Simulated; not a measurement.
# MnO2: parallel and opposed starts

A self-consistent run ends on one state, which hangs on the start. Several orders of MnO2 are therefore started and their energies compared.

Calculated with an electronic-structure code; LDA with U = 4 eV on Mn d; plane-wave spin-polarised DFT, collinear, default PAW files, self-consistent single point.

### 1. Starting point

The structure is trigonal, space group P-3m1 (No. 164). Conventional cell: a = 2.857 Å, b = 2.857 Å, c = 4.601 Å, α = 90.00°, β = 90.00°, γ = 120.00°. Mn has 6 O at 1.90 Å nearest. Nearest to O lie 3 Mn at 1.90 Å. Farther neighbours and most contacts between anions are not listed.

### 2. Order 1, typed as ferro +

The density is converged from the given moments; the state reached depends on that start.

All moments start parallel, the simplest order.

File input.yaml:

```yaml
crystal:
  lattice:
    - [2.8565781804, 0.0, 0.0]
    - [-1.4282890902, 2.4738692722, 0.0]
    - [0.0, 0.0, 4.6013740589]
  atoms:
    - { symbol: Mn, position: [0.0, 0.0, 0.5], spin: 4.5 }
    - { symbol: O, position: [0.66666667, 0.33333333, 0.29370743] }
    - { symbol: O, position: [0.33333333, 0.66666667, 0.70629257] }
magnetization:
  spin_polarized: true
kpoints:
  mp_grid: { grid: [12, 12, 8] }
hamiltonian:
  xc: lda
  hubbard: { sites: [{ species: Mn, l: d, u_eff: 4.0 }] }
scf:
  occupations: { method: fermi_dirac, width: 0.02 }
checkpoint:
  write: ground.run
  compress: false
  write_wavefunctions: false
  write_every: 100000
```

The run is started by

```console
> dft run input.yaml --threads 2 --pin off --max-ram 5120MiB --backend cpu --events-out ev --progress --plain --runs-dir out
```

Numbers of over 12 decimals in the logs are rounded to 6 here.

What it wrote:

```text
Mn: projections on atomic orbitals take those of the free atom [Ne] 3s2 3p6 3d5 4s2, of charge +0.00 (hamiltonian.pseudopotentials.projection_atoms); the dataset's partial waves leave at most 9.0e-7 of an orbital's norm unspanned inside its sphere
O: projections on atomic orbitals take those of the free atom [He] 2s2 2p4, of charge +0.00 (hamiltonian.pseudopotentials.projection_atoms); the dataset's partial waves leave at most 1.9e-8 of an orbital's norm unspanned inside its sphere
Engine: dft, aarch64-unknown-linux-gnu
Pseudopotentials: kind: paw
Pseudopotential: Mn, paw, valence charge 15, recommended cutoff 420 eV (normal), Mn.paw
Pseudopotential: O, paw, valence charge 6, recommended cutoff 420 eV (normal), O.paw
Functional definition: SPW92
  exchange = slater_x
  correlation = pw_c
Crystal: 3 atoms, lattice volume = 32.517 Å³
Basis set: ecut = 420 eV, 615 PW (Γ)
Bands: 20, of which v1, the nominal top of the filled ones, is band 14 counted from 1 (13 counted from 0)
Symmetry: 12 space group operations
Space group: P-3m1 (ITA 164), of the structure as read, at distance tolerance 3.2e-5 Å
Magnetic group: BNS 164.85 (UNI 1315), of the structure as read, at distance tolerance 3.2e-5 Å
k-points: 131 of 1152
Non-local potential: Mn, projectors of the file, l = 0: 3, l = 1: 2, l = 2: 3, l = 3: 1
Non-local potential: O, projectors of the file, l = 0: 2, l = 1: 2, l = 2: 1
PAW form: soft (Blöchl's): semilocal exchange-correlation on the pseudo side does not see the compensation charge
PAW frozen core: Mn, regenerated for the run's functional, and the local potential with it (the file was generated under x = pbe(κ = 0.804, μ = 0.219515), c = pbe(β = 0.066725))
PAW frozen core: O, regenerated for the run's functional, and the local potential with it (the file was generated under x = pbe(κ = 0.804, μ = 0.219515), c = pbe(β = 0.066725))
PAW one-centre angular grid: Mn, 590 points (default); XC on 64 Gauss nodes
PAW one-centre angular grid: O, 110 points (default); XC on 64 Gauss nodes
Initial density: superposition of atomic densities (chi_scale 0.1, normalization cell, long waves kept (reshape's long-wave potential 0.12 eV rms))
Starting moments: Σ|m| = 4.5 μB on 1 of 3 sites
Initial wavefunctions: pseudopotential atomic-orbital guess
Functional: x = slater, c = lda
SCF iter   1: F=—  HF=-4949.661213 eV  |F-HF|=—  |Δ(HF+E_count)|=         —  Δρ=1.31e-1 (↑8.74e-2 ↓1.31e-1)  dr2=1.46e1  dr2_m=7.14e-1  M=3.022 μB ∫|m|=3.913 μB  β_m=0.30  ethr=3.10e-3  ⟨swp⟩=5.6  Hψ=22597  notcnv=0
preconditioner: auto → none  [metal: Δε(μ)=0.015 eV  Ē_g=14.261 eV  σ=0.020 eV  W_gap=0.18  n_scr=8 (ndim 8)  ℏωp=28.4 eV  f_vac=0.091  D(μ)=0.59/eV (n_scr^D=2)  sad-step TF]
SCF iter   2: F=—  HF=-4948.289320 eV  |F-HF|=—  |Δ(HF+E_count)|=    1.37e0  Δρ=5.30e-2 (↑5.30e-2 ↓4.92e-2)  dr2=9.49e-1  dr2_m=6.02e-1  M=3.000 μB ∫|m|=4.003 μB  β_m=0.30  ethr=3.10e-3  ⟨swp⟩=3.2  Hψ=12909  notcnv=0  defer=459
SCF iter   3: F=—  HF=-4948.352774 eV  |F-HF|=—  |Δ(HF+E_count)|=   6.35e-2  Δρ=4.55e-2 (↑4.55e-2 ↓3.16e-2)  dr2=2.46e-1  dr2_m=3.65e-1  M=3.000 μB ∫|m|=3.913 μB  β_m=0.30  ethr=3.10e-3  ⟨swp⟩=2.3  Hψ=8254  notcnv=0  defer=499
SCF iter   4: F=—  HF=-4948.521507 eV  |F-HF|=—  |Δ(HF+E_count)|=   1.69e-1  Δρ=3.15e-2 (↑3.15e-2 ↓2.18e-2)  dr2=2.80e-2  dr2_m=1.99e-1  M=3.000 μB ∫|m|=3.848 μB  β_m=0.30  ethr=9.10e-4  ⟨swp⟩=3.0  Hψ=9389  notcnv=0  defer=499
SCF iter   5: F=—  HF=-4948.646618 eV  |F-HF|=—  |Δ(HF+E_count)|=   1.25e-1  Δρ=2.05e-2 (↑2.05e-2 ↓1.84e-2)  dr2=4.05e-3  dr2_m=1.12e-1  M=3.000 μB ∫|m|=3.792 μB  β_m=0.30  ethr=1.04e-4  ⟨swp⟩=2.9  Hψ=10030  notcnv=0  defer=505
SCF iter   6: F=—  HF=-4948.705055 eV  |F-HF|=—  |Δ(HF+E_count)|=   5.84e-2  Δρ=1.76e-2 (↑1.76e-2 ↓1.41e-2)  dr2=6.07e-3  dr2_m=7.43e-2  M=3.000 μB ∫|m|=3.736 μB  β_m=0.30  ethr=1.50e-5  ⟨swp⟩=2.8  Hψ=9071  notcnv=0  defer=503
SCF iter   7: F=—  HF=-4948.739414 eV  |F-HF|=—  |Δ(HF+E_count)|=   3.44e-2  Δρ=1.33e-2 (↑1.11e-2 ↓1.33e-2)  dr2=2.25e-3  dr2_m=4.43e-2  M=3.000 μB ∫|m|=3.694 μB  β_m=0.30  ethr=1.50e-5  ⟨swp⟩=2.6  Hψ=9066  notcnv=0  defer=503
Mixer restart at iter 7: flushing history
spin-set hold released at iteration 7 (site moments contracting): the magnetisation degrees of freedom join the quasi-Newton model from the next iteration; the mixer history was flushed
SCF iter   8: F=—  HF=-4948.760658 eV  |F-HF|=—  |Δ(HF+E_count)|=   2.12e-2  Δρ=1.26e-2 (↑1.26e-2 ↓9.10e-3)  dr2=4.93e-3  dr2_m=3.49e-2  M=3.000 μB ∫|m|=3.650 μB  β_m=0.65  ethr=8.35e-6  ⟨swp⟩=2.2  Hψ=8772  notcnv=0  defer=503
SCF iter   9: F=—  HF=-4948.795956 eV  |F-HF|=—  |Δ(HF+E_count)|=   3.53e-2  Δρ=1.23e-2 (↑2.18e-3 ↓1.23e-2)  dr2=5.75e-2  dr2_m=9.21e-3  M=3.000 μB ∫|m|=3.579 μB  β_m=0.69  ethr=8.35e-6  ⟨swp⟩=3.4  Hψ=11462  notcnv=0  defer=503
SCF iter  10: F=—  HF=-4948.801388 eV  |F-HF|=—  |Δ(HF+E_count)|=   5.43e-3  Δρ=3.24e-3 (↑3.24e-3 ↓1.66e-3)  dr2=8.32e-4  dr2_m=1.74e-3  M=3.000 μB ∫|m|=3.455 μB  β_m=0.85  ethr=8.35e-6  ⟨swp⟩=2.8  Hψ=10526  notcnv=0  defer=506
SCF iter  11: F=—  HF=-4948.802370 eV  |F-HF|=—  |Δ(HF+E_count)|=   9.82e-4  Δρ=1.07e-3 (↑6.79e-4 ↓1.07e-3)  dr2=3.92e-4  dr2_m=8.64e-5  M=3.000 μB ∫|m|=3.426 μB  β_m=0.69  ethr=3.08e-6  ⟨swp⟩=2.1  Hψ=8335  notcnv=0  defer=506
SCF iter  12: F=—  HF=-4948.802251 eV  |F-HF|=—  |Δ(HF+E_count)|=   1.19e-4  Δρ=1.39e-4 (↑1.39e-4 ↓1.25e-4)  dr2=8.59e-6  dr2_m=3.30e-6  M=3.000 μB ∫|m|=3.420 μB  β_m=0.75  ethr=1.45e-6  ⟨swp⟩=2.4  Hψ=8820  notcnv=0  defer=506
SCF iter  13: F=—  HF=-4948.802251 eV  |F-HF|=—  |Δ(HF+E_count)|=   6.86e-7  Δρ=3.14e-5 (↑3.13e-5 ↓3.14e-5)  dr2=2.31e-8  dr2_m=2.86e-7  M=3.000 μB ∫|m|=3.419 μB  β_m=0.87  ethr=3.70e-10  ⟨swp⟩=2.2  Hψ=16232  notcnv=0
iter 14 met the thresholds in force, and the SCF goes on: an eigenvalue changes by 0.13 meV, over its tolerance of 0.07 meV (output.eigenvalues, Limitations)
SCF iter  14: F=-4948.802252 eV  HF=-4948.802252 eV  |F-HF|=6.28e-9  |Δ(HF+E_count)|=   2.90e-7  Δρ=5.54e-6 (↑5.54e-6 ↓1.86e-6)  dr2=8.57e-9  dr2_m=1.96e-9  M=3.000 μB ∫|m|=3.419 μB  β_m=0.88  ethr=8.55e-11  ⟨swp⟩=3.0  Hψ=12082  notcnv=0
SCF iter  15: F=-4948.802252 eV  HF=-4948.802252 eV  |F-HF|=4.08e-10  |Δ(HF+E_count)|=  4.72e-10  Δρ=8.16e-7 (↑8.16e-7 ↓4.22e-7)  dr2=5.08e-10  dr2_m=3.41e-11  M=3.000 μB ∫|m|=3.419 μB  ethr=3.17e-11  ⟨swp⟩=1.0  Hψ=13329  notcnv=0
SCF 1 converged in 15 iterations: F = -4948.802252 eV  dr2 = 5.08e-10
  greatest PAW one-centre occupation: 1.001 electrons in one spin orbital (limit 2), on the Mn atom at site 0 (counted from 0), in its partial waves of l = 1
SCF converged after 15 iterations
an eigenvalue changed by more than its tolerance at an iteration that met the thresholds in force, so the SCF went on 1 time: the last check found none over its tolerance
Magnetization: 3.0000 μB (15.0000 up, 12.0000 down)
Absolute magnetization: 3.4206 μB (∫|ρ↑−ρ↓|, with the PAW one-centre terms)
Spin contamination: 0.1179 ħ² per cell (⟨S²⟩ above its minimum at these occupations)
Per-site moments (μB) at R_I (Å): [(2.747601, 0.784949), (-0.088953, 0.784949), (-0.088953, 0.784949)]
Free energy (F): -4948.802252 eV
Harris-Foulkes:  -4948.802252 eV  (|F-HF|=4.08e-10)
Internal energy: -4948.802252 eV  (E = F + TS)
E sigma→0 (E₀):  -4948.802252 eV
Fermi energy:    7.911332 eV
--- Per-component energies (eV) ---
  E_band       = -374.257209
  E_kinetic    = 646.490495
  E_local      = -3560.073595  (includes V_loc(G=0)·N_el)
  E_nonlocal   = 341.551401
  E_hartree    = 1447.288641
  E_xc         = -256.985569
  E_vxc        = -330.568293  (∫ρ·V_xc dr)
  E_hubbard    = 2.482019  (on-site DFT+U / exact-exchange correction)
  E_vhub       = -5.135871  (the Hubbard potential's part of the band-sum identity)
  E_paw        = -1530.648270  (= ΣΔE_a)
  E_vpaw       = -361.104695  (= ΣTr[D̂ρ^β])
  E_aug_tail   = 0.004881  (compensation charges beyond the density's cutoff)
  E_ewald      = -2039.490050
  E_core_change = 0.577796  (= ΣΔE_core)
  E_smearing   = -0.000000  (= −TS)
  E_closure    = -0.000000  (closes the sum)
  Σ components = -4948.802252   (vs F -4948.802252, Δ=0.00e0)
Occupation matrices written to <dir>
```

The job ended after 7.1 s (2 threads of Arm Neoverse V2, shared host; peak memory 0.42 GiB; 14 s of CPU time).

The column dr2 measures how far the density is from self-consistency, as an energy; F and HF (Harris–Foulkes) agree once it is small.

Site moment by atom:

```tsv
atom	site moment (μB)
Mn1	2.75
O2	-0.09
O3	-0.09
```

The run ends ferromagnetic, with moments up to 2.75 μB.

### 3. Run 2 (antiferro q=(0,0,1/2) +−)

Wavevectors q are in fractions of the reciprocal vectors of the first cell as typed.

Opposed moments come next; the k mesh has the same density, so that energies compare.

The shells start from the occupation matrices of the lowest run so far, in the hope that the orders share one orbital state.

The cell is doubled to 6 atoms to hold this order.

File input.yaml:

```yaml
crystal:
  lattice:
    - [2.8565781804, 0.0, 0.0]
    - [-1.4282890902, 2.4738692722, 0.0]
    - [0.0, 0.0, 9.2027481178]
  atoms:
    - { symbol: Mn, position: [0.0, 0.0, 0.25], spin: 4.5 }
    - { symbol: Mn, position: [0.0, 0.0, 0.75], spin: -4.5 }
    - { symbol: O, position: [0.66666667, 0.33333333, 0.146853715] }
    - { symbol: O, position: [0.66666667, 0.33333333, 0.646853715] }
    - { symbol: O, position: [0.33333333, 0.66666667, 0.353146285] }
    - { symbol: O, position: [0.33333333, 0.66666667, 0.853146285] }
magnetization:
  spin_polarized: true
kpoints:
  mp_grid: { grid: [12, 12, 4] }
hamiltonian:
  xc: lda
  hubbard:
    occupation_matrices:
      a0_more:
        matrix:
          - [0.9912, 0.0, 0.0, 0.0, 0.0]
          - [0.0, 0.7394, 0.0, 0.0, -0.2138]
          - [0.0, 0.0, 0.7394, -0.2138, 0.0]
          - [0.0, 0.0, -0.2138, 0.8119, 0.0]
          - [0.0, -0.2138, 0.0, 0.0, 0.8119]
      a0_less:
        matrix:
          - [0.1057, 0.0, 0.0, 0.0, 0.0]
          - [0.0, 0.2204, 0.0, 0.0, 0.0995]
          - [0.0, 0.0, 0.2204, 0.0995, 0.0]
          - [0.0, 0.0, 0.0995, 0.2049, 0.0]
          - [0.0, 0.0995, 0.0, 0.0, 0.2049]
    sites:
      - { site: 0, l: d, u_eff: 4.0, starting_ns: [{ spin: up, occupation_matrix: a0_more }, { spin: down, occupation_matrix: a0_less }] }
      - { site: 1, l: d, u_eff: 4.0, starting_ns: [{ spin: up, occupation_matrix: a0_less }, { spin: down, occupation_matrix: a0_more }] }
scf:
  occupations: { method: fermi_dirac, width: 0.02 }
  lower_state_search: "off"
checkpoint:
  write: ground.run
  compress: false
  write_wavefunctions: false
  write_every: 100000
```

What it wrote:

```text
[...]
Crystal: 6 atoms, lattice volume = 65.034 Å³
Basis set: ecut = 420 eV, 1255 PW (Γ)
Bands: 38, of which v1, the nominal top of the filled ones, is band 27 counted from 1 (26 counted from 0)
Symmetry: 12 space group operations
[...]
k-points: 69 of 576
[...]
Starting moments: Σ|m| = 9 μB on 2 of 6 sites
Starting magnetic order: antiferromagnet; a translation exchanges its spin sublattices: spin-degenerate at every k-point
[...]
SCF iter   1: F=—  HF=-9900.083277 eV  |F-HF|=—  |Δ(HF+E_count)|=         —  Δρ=1.21e-1 (↑1.21e-1 ↓1.21e-1)  dr2=3.00e1  dr2_m=2.54e0  M=0.000 μB ∫|m|=6.747 μB  β_m=0.30  ethr=3.10e-3  ⟨swp⟩=6.4  Hψ=10406  notcnv=0  defer=2
[...]
spin=Collinear: Resta preconditioning applied to the charge; magnetization (m = ρ↑ − ρ↓) channel mixes plain (no charge-response kernel on spin).
SCF iter   2: F=—  HF=-9897.527004 eV  |F-HF|=—  |Δ(HF+E_count)|=    2.56e0  Δρ=7.20e-2 (↑7.20e-2 ↓7.20e-2)  dr2=3.39e0  dr2_m=1.94e0  M=0.000 μB ∫|m|=6.986 μB  β_m=0.30  ethr=3.10e-3  ⟨swp⟩=3.0  Hψ=5998  notcnv=0  defer=275
[...]
SCF iter  14: F=-9897.602295 eV  HF=-9897.602295 eV  |F-HF|=9.55e-9  |Δ(HF+E_count)|=   1.28e-8  Δρ=2.28e-6 (↑2.28e-6 ↓2.28e-6)  dr2=1.22e-8  dr2_m=2.18e-10  M=0.000 μB ∫|m|=6.830 μB  ethr=1.85e-10  ⟨swp⟩=2.3  Hψ=4827  notcnv=0
SCF 1 converged in 14 iterations: F = -9897.602295 eV  dr2 = 1.22e-8
[...]
SCF converged after 14 iterations
Magnetization: 0.0000 μB (27.0000 up, 27.0000 down)
Absolute magnetization: 6.8329 μB (∫|ρ↑−ρ↓|, with the PAW one-centre terms)
[...]
Per-site moments (μB) at R_I (Å): [(2.745915, 0.784949), (-2.745915, 0.784949), (-0.086628, 0.784949), (0.086628, 0.784949), (-0.086628, 0.784949), (0.086628, 0.784949)]
Free energy (F): -9897.602295 eV
[...]
Internal energy: -9897.602295 eV  (E = F + TS)
E sigma→0 (E₀):  -9897.602295 eV
Fermi energy:    7.947134 eV
[...]
--- Specified on-site occupations, and those of the state reported ---
  electrons in the specified blocks: 10.1002 specified, 10.0997 found
  site 0 (l=d) ↑: largest change of an orbital's occupation 0.0007; electrons 4.0938 specified, 4.0926 found; spectral distance 0.0010
  site 1 (l=d) ↓: largest change of an orbital's occupation 0.0007; electrons 4.0938 specified, 4.0926 found; spectral distance 0.0010
[...]
Occupation matrices written to <dir>
```

The job ended after 6.1 s (2 threads; peak memory 0.52 GiB; 12 s of CPU time).

Site moment by atom:

```tsv
atom	site moment (μB)
Mn1	2.75
Mn2	-2.75
O3	-0.09
O4	0.09
O5	-0.09
O6	0.09
```

The run ends antiferromagnetic, with moments up to 2.75 μB, 0.368 meV an atom above the first run in free energy.

### 4. Run 3 (antiferro q=(0,1/2,0) +−)

The density is converged from the given moments; the state reached depends on that start.

The shells start from the occupation matrices of the lowest run so far, in the hope that the orders share one orbital state.

The cell is doubled to 6 atoms to hold this order.

This run holds the same structure in another cell (b 2.857 → 5.713 Å, c 9.203 → 4.601 Å).

input.yaml, the sections that differ from step 3:

```yaml
crystal:
  lattice:
    - [2.8565781804, 0.0, 0.0]
    - [-2.8565781804, 4.9477385444, 0.0]
    - [0.0, 0.0, 4.6013740589]
  atoms:
    - { symbol: Mn, position: [0.0, 0.0, 0.5], spin: 4.5 }
    - { symbol: Mn, position: [0.0, 0.5, 0.5], spin: -4.5 }
    - { symbol: O, position: [0.66666667, 0.166666665, 0.29370743] }
    - { symbol: O, position: [0.66666667, 0.666666665, 0.29370743] }
    - { symbol: O, position: [0.33333333, 0.333333335, 0.70629257] }
    - { symbol: O, position: [0.33333333, 0.833333335, 0.70629257] }
kpoints:
  mp_grid: { grid: [12, 6, 8] }
# magnetization, hamiltonian, scf, checkpoint: as in step 3
```

What it wrote:

```text
[...]
Crystal: 6 atoms, lattice volume = 65.034 Å³
Basis set: ecut = 420 eV, 1271 PW (Γ)
Bands: 38, of which v1, the nominal top of the filled ones, is band 27 counted from 1 (26 counted from 0)
Symmetry: 4 space group operations
[...]
k-points: 176 of 576
[...]
Starting moments: Σ|m| = 9 μB on 2 of 6 sites
[...]
Free energy (F): -9897.479229 eV
[...]
Internal energy: -9897.479229 eV  (E = F + TS)
E sigma→0 (E₀):  -9897.479229 eV
Fermi energy:    7.821591 eV
[...]
--- Specified on-site occupations, and those of the state reported ---
  electrons in the specified blocks: 10.1002 specified, 10.1148 found
[...]
Occupation matrices written to <dir>
[key lines of the parts left out:]
SCF converged after 16 iterations
Magnetization: 0.0000 μB (27.0000 up, 27.0000 down)
```

Run time: 21 s. Hardware: 2 threads; peak memory 0.84 GiB; 37 s of CPU time.

Site moment by atom:

```tsv
atom	site moment (μB)
Mn1	2.65
Mn2	-2.65
O3	-0.02
O4	0.02
O5	0.02
O6	-0.02
```

The run ends antiferromagnetic, with moments up to 2.65 μB, 20.9 meV an atom above the first run in free energy.

### 5. Start 4: antiferro q=(0,1/2,1/2) +−

To compare like with like, the orbital state of the lowest run so far is carried over.

The cell is doubled to 6 atoms to hold this order.

This run holds the same structure in another cell (c 4.601 → 5.416 Å, α 90.0 → 58.2°, β 90.0 → 105.3°).

input.yaml, the sections that differ from step 4:

```yaml
crystal:
  lattice:
    - [2.8565781804, 0.0, 0.0]
    - [-2.8565781804, 4.9477385444, 0.0]
    - [-1.4282890902, 2.4738692722, 4.6013740589]
  atoms:
    - { symbol: Mn, position: [0.0, 0.75, 0.5], spin: 4.5 }
    - { symbol: Mn, position: [0.0, 0.25, 0.5], spin: -4.5 }
    - { symbol: O, position: [0.66666667, 0.01981295, 0.29370743] }
    - { symbol: O, position: [0.66666667, 0.51981295, 0.29370743] }
    - { symbol: O, position: [0.33333333, 0.98018705, 0.70629257] }
    - { symbol: O, position: [0.33333333, 0.48018705, 0.70629257] }
kpoints:
  mp_grid: { grid: [14, 7, 14] }
# magnetization, hamiltonian, scf, checkpoint: as in step 4
```

What it wrote:

```text
[...]
Crystal: 6 atoms, lattice volume = 65.034 Å³
Basis set: ecut = 420 eV, 1259 PW (Γ)
Bands: 38, of which v1, the nominal top of the filled ones, is band 27 counted from 1 (26 counted from 0)
Symmetry: 4 space group operations
[...]
k-points: 372 of 1372
[...]
Starting moments: Σ|m| = 9 μB on 2 of 6 sites
[...]
Free energy (F): -9897.479737 eV
[...]
Internal energy: -9897.479737 eV  (E = F + TS)
E sigma→0 (E₀):  -9897.479737 eV
Fermi energy:    7.802899 eV
[...]
--- Specified on-site occupations, and those of the state reported ---
  electrons in the specified blocks: 10.1002 specified, 10.1148 found
[...]
Occupation matrices written to <dir>
[key lines of the parts left out:]
SCF converged after 16 iterations
Magnetization: 0.0000 μB (27.0000 up, 27.0000 down)
```

Run time: 43 s. Hardware: 2 threads; peak memory 1.4 GiB; 77 s of CPU time.

The run ends antiferromagnetic, with moments up to 2.65 μB, 20.8 meV an atom above the first run in free energy.

### 6. Energies of the orders

Lowest of the starts tried; no proof of the ground state. Ranking, by row:

```tsv
typed order	final state	order kept	energy over the lowest (meV an atom)	energy (meV a magnetic atom)	largest moment (μB)	net moment (μB a cell)	atoms
ferro +	ferromagnetic	yes	0	0	2.748	3	3
antiferro q=(0,0,1/2) +-	antiferromagnetic	yes	0.368	1.104	2.746	0	6
antiferro q=(0,1/2,1/2) +-	antiferromagnetic	yes	20.79	62.38	2.654	0	6
antiferro q=(0,1/2,0) +-	antiferromagnetic	yes	20.88	62.64	2.653	0	6
```

### 7. Check by the couplings

Couplings from a run on the lowest state (constrained moments), the nearest shells, then any above a tenth of the largest J:

```tsv
pair	distance (Å)	mean J (meV)	range within the shell (meV)
Mn–Mn	2.86	7.36	0
Mn–Mn	4.60	0.0166	0
Mn–Mn	4.95	0.129	0
Mn–Mn	5.42	0.0363	0
Mn–Mn	5.71	-0.744	0
Mn–Mn	6.76	0.00679	0.0087
Mn–Mn	7.34	-0.00169	0
Mn–Mn	7.56	0.0178	0
```

With E = −Σ J e·e over ordered pairs, summed pair by pair out to 11.43 Å, the orders cost (meV a magnetic atom):

```tsv
typed order	self-consistent	from the couplings
ferro +	0.0	0.0
antiferro q=(0,0,1/2) +-	1.1	1.1
antiferro q=(0,1/2,1/2) +-	62.4	60.4
antiferro q=(0,1/2,0) +-	62.6	60.7
```

### 8. Summary of results

```yaml
lowest_state_found: ferromagnetic (typed ferro +)
largest_site_moment_in_that_state: 2.75 μB
net_moment_a_cell_in_that_state: 3 μB
next_state: antiferromagnetic, 1.10 meV a magnetic atom higher
```

In words: Of the runs that finished, the ferromagnetic state from the start «ferro +» lies lowest, with moments up to 2.75 μB, 1.1 meV a magnetic atom below the next, an antiferromagnetic state. The two lowest states lie so close that the mesh, the functional or spin–orbit coupling could swap them. The moments on Mn change by no more than 4 % between the orders, so they keep their size. The couplings rank the orders as the self-consistent runs do; the largest miss is 2.02 meV, on an order at 62.4 meV.

What this leaves open: The k meshes of the cells are not all equivalent, which blurs small differences. Only 4 distinct end states were reached, which is no proof of the ground state: further patterns and wavevectors are not in the ranking. The cell is a computed entry of a database, at its computed volume; whether it is the phase that this substance takes at low temperature was not checked, so the results belong to this structure alone.

[Logs and program files are shortened in this print: banners, set-up blocks, solver, clock and traceback lines can be left out without a mark of their own.]

[Logs are printed without paths, hosts, clocks, repeated set-up lines and the standing remarks that a program may print on its own settings, such as how far it seeks lower states.]

[Hosts, paths, dates, database ids (printed as entryN), source tags and the programs' standing remarks are cut or masked in the printed files.]

[Where a cell is said to come from a database of computed structures, the database is the Materials Project.]
